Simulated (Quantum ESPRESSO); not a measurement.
# Angle-resolved view of monolayer MgCl2, part 5 of 5

How far below the vacuum do the levels of monolayer MgCl2 lie, and where along the normal do they sit?

Quantum ESPRESSO 7.5; DFT, PBEsol, plane waves, ultrasoft GBRV pseudopotentials, scalar-relativistic.

So far: The structure; Relaxing the atoms; Self-consistent run; Planar potential and vacuum level; Projected DOS and spectra; Bands by layer.

## Step 6: Bands by layer (continued)

A(k,E), middle over k along the path and E. Zero: valence-band maximum.

Values in eV⁻¹, 12 rows by 16 columns, each cell a mean:
```
0.33 0.17 0.03 0.14 0.15 0.10 0.09 0.10 0.12 0.16 0.18 0.18 0.08 0.00 0.15 0.33
0.01 0.00 0.00 0.00 0.06 0.15 0.14 0.15 0.12 0.02 0.01 0.00 0.00 0.00 0.00 0.01
0.00 0.00 0.00 0.00 0.00 0.01 0.01 0.01 0.00 0.00 0.00 0.00 0.00 0.00 0.00 0.00
0.00 0.00 0.00 0.00 0.00 0.00 0.00 0.00 0.00 0.00 0.00 0.00 0.00 0.00 0.00 0.00
0.00 0.00 0.00 0.00 0.00 0.00 0.00 0.00 0.00 0.00 0.00 0.00 0.00 0.00 0.00 0.00
0.01 0.01 0.01 0.01 0.01 0.01 0.01 0.01 0.01 0.01 0.01 0.01 0.01 0.01 0.01 0.01
0.08 0.09 0.12 0.17 0.20 0.21 0.21 0.21 0.20 0.19 0.20 0.20 0.19 0.13 0.09 0.08
0.56 0.52 0.47 0.41 0.38 0.36 0.39 0.37 0.38 0.40 0.40 0.40 0.42 0.48 0.51 0.56
0.12 0.16 0.19 0.19 0.19 0.18 0.17 0.17 0.18 0.16 0.16 0.16 0.15 0.14 0.15 0.12
0.06 0.03 0.01 0.01 0.01 0.01 0.01 0.01 0.01 0.01 0.02 0.03 0.02 0.02 0.03 0.06
0.00 0.00 0.00 0.00 0.00 0.00 0.00 0.00 0.00 0.00 0.00 0.00 0.00 0.00 0.00 0.00
0.00 0.00 0.00 0.00 0.00 0.00 0.00 0.00 0.00 0.00 0.00 0.00 0.00 0.00 0.00 0.00
```
Columns: k along the path (Å⁻¹) from 0 to 2.73; rows upwards: E (eV) from -6.20 to 7.20.

Peaks of A(k,E) at the labelled points: for each region the eleven nearest the zero at most, each over 6 % of that point's highest, and the highest may be left out; weight and spread sum the levels within three half widths or 0.3 eV, so near peaks share levels. Peaks of the spectral function, the first 40 of 56 rows:

```
point  weight on  E (eV)  A (1/eV)  weight near the peak  rms spread of levels (eV)
    M      total   -2.86     4.024                     1                          0
    M      total   -1.76     4.187                     1                          0
    M      total    -1.3     4.444                     1                          0
    M      total    -0.9     8.241                     2                          0
    M      total   -0.42     4.242                     1                          0
    M      total    7.06     7.864                     2                          0
    M        top   -2.86     1.312                 0.326                          0
    M        top   -1.76     1.613                 0.389                          0
    M        top    -1.3     1.524                 0.346                          0
    M        top    -0.9     2.328                 0.558                          0
    M        top   -0.42     1.682                 0.403                          0
    M        top    7.06     2.294                 0.584                          0
    M     middle   -2.86     0.628                 0.156                          0
    M     middle   -1.76     0.272                 0.059                          0
    M     middle    -1.3      0.64                 0.138                          0
    M     middle    -0.9     2.115                 0.525                          0
    M     middle   -0.42     0.253                 0.048                          0
    M     middle    7.06     1.726                 0.439                          0
    Γ      total   -1.78     4.227                     1                          0
    Γ      total    -1.3      8.13                     2                          0
    Γ      total   -0.62     4.226                     1                          0
    Γ      total   -0.08     8.027                     2                          0
    Γ      total    5.28     3.989                     1                          0
    Γ      total    6.44     3.964                     1                          0
    Γ        top   -1.78     1.182                 0.275                          0
    Γ        top    -1.3     2.902                 0.717                          0
    Γ        top   -0.62     1.229                 0.285                          0
    Γ        top   -0.08     3.107                 0.777                          0
    Γ        top    5.28     1.235                 0.309                          0
    Γ        top    6.44     1.422                 0.359                          0
    Γ     middle   -1.78     1.233                 0.303                          0
    Γ     middle    -1.3     0.897                 0.214                          0
    Γ     middle   -0.62     0.933                  0.23                          0
    Γ     middle   -0.08     0.564                 0.136                          0
    Γ     middle    5.28     0.713                 0.179                          0
    Γ     middle    6.44     0.449                 0.113                          0
    X      total   -2.74     4.024                     1                          0
    X      total   -1.64     4.143                     1                          0
    X      total   -1.14     4.352                     1                          0
    X      total   -0.78     4.403                     1                          0
```

States with weight above 0.08 nearest the zero at M of the zone, within the window kept, -2.9 to 7.5 eV (levels that the program groups as degenerate share a row):

```
E (eV)  weight, total  weight, top  weight, middle
 -2.86           1.00         0.33            0.16
 -1.77           1.00         0.39            0.06
 -1.30           1.00         0.35            0.14
 -0.91           2.00         0.56            0.53
 -0.42           1.00         0.40            0.05
  7.05           2.00         0.58            0.44
```

States with weight above 0.08 nearest the zero at Γ of the zone, within the window kept, -2.9 to 7.5 eV (levels that the program groups as degenerate share a row):

```
E (eV)  weight, total  weight, top  weight, middle
 -1.78           1.00         0.28            0.30
 -1.30           2.00         0.72            0.21
 -0.63           1.00         0.28            0.23
 -0.08           2.00         0.78            0.14
  5.28           1.00         0.31            0.18
  6.43           1.00         0.36            0.11
```

States with weight above 0.08 nearest the zero at X of the zone, within the window kept, -2.9 to 7.5 eV (levels that the program groups as degenerate share a row):

```
E (eV)  weight, total  weight, top  weight, middle
 -2.75           1.00         0.59            0.16
 -1.65           1.00         0.23            0.21
 -1.14           1.00         0.00            0.09
 -0.79           1.00         0.12            0.21
 -0.44           1.00         0.33            0.14
  0.00           1.00         0.77            0.08
  6.88           1.00         0.10            0.23
```

## Step 7: Results

| Property | Result |
| --- | --- |
| ionisation potential | 8.05 eV |
| electron affinity (Kohn–Sham) | 2.77 eV |

The valence top of monolayer MgCl2 lies 8.05 eV below the vacuum and the lowest empty level 2.77 eV. The gap on the path is indirect, from X to Γ. At 21.2 eV the valence spectrum has its highest listed peaks within 10.8 eV at 0.7 eV (Cl 3p), 1.4 eV (Cl 3p) and 2.5 eV (Cl 3p). At 1486.7 eV the valence spectrum has its highest listed peaks within 13 eV at 0.7 eV (Cl 3p), 1.4 eV (Cl 3p) and 12.7 eV (Cl 3s). The shell named is the one with most of the intensity, cross sections included, not always the one with most states there. In the main run, from 1486.7 eV towards hard X-rays the Cl 3s share grows by 32 points, as its cross section falls more slowly with photon energy than those of the shells it gains on. The structure comes from a computed Materials Project entry, not from a measurement. The in-plane lattice is the parent's, not this functional's own, and band edges are sensitive to such strain. The affinity uses the Kohn–Sham gap, which is too small, so the true affinity is lower and the true ionisation potential usually higher.

Measured cost of this study's runs, whether or not they are used above (MgCl2, 3 atoms, cutoff 544.2 eV), on shared hosts:

| program | run | level | k-mesh | hardware | wall time |
| --- | --- | --- | --- | --- | --- |
| Quantum ESPRESSO's pw.x | relaxation of atoms | PBEsol+D3(BJ) | 6×6×1 | 4 MPI ranks of Intel Xeon Platinum 8259CL at 2.50GHz (Skylake/Cascade Lake) | 1.7 min |
| Quantum ESPRESSO's pw.x | SCF | PBEsol | 8×8×1 | 4 MPI ranks of Intel Xeon Platinum 8259CL at 2.50GHz (Skylake/Cascade Lake) | 30 s |
| Quantum ESPRESSO's pp.x and average.x | post-processing | PBEsol | 8×8×1 | 1 thread of Intel Xeon Platinum 8259CL at 2.50GHz (Skylake/Cascade Lake) | 4.1 s |
| Quantum ESPRESSO's projwfc.x | projections | PBEsol | 8×8×1 | 4 MPI ranks of Intel Xeon Platinum 8259CL at 2.50GHz (Skylake/Cascade Lake) | 1.8 s |
| Quantum ESPRESSO's pw.x | bands at fixed density | PBEsol | – | 4 MPI ranks of Intel Xeon Platinum 8259CL at 2.50GHz (Skylake/Cascade Lake) | 33 s |

Each time is that of one step. Some steps read the files of earlier runs, which need not all be listed here.

[Logs are printed without paths, hosts, clocks, repeated set-up lines and the standing remarks that a program may print on its own settings, such as how far it seeks lower states.]

[Hosts, paths, dates, database ids (printed as entryN), source tags and the programs' standing remarks are cut or masked in the printed files.]

[Maps of the electrostatic potential energy from the unnamed code leave out the sawtooth potential of an applied field or a dipole correction, so their vacuum need not be flat; work functions include it.]
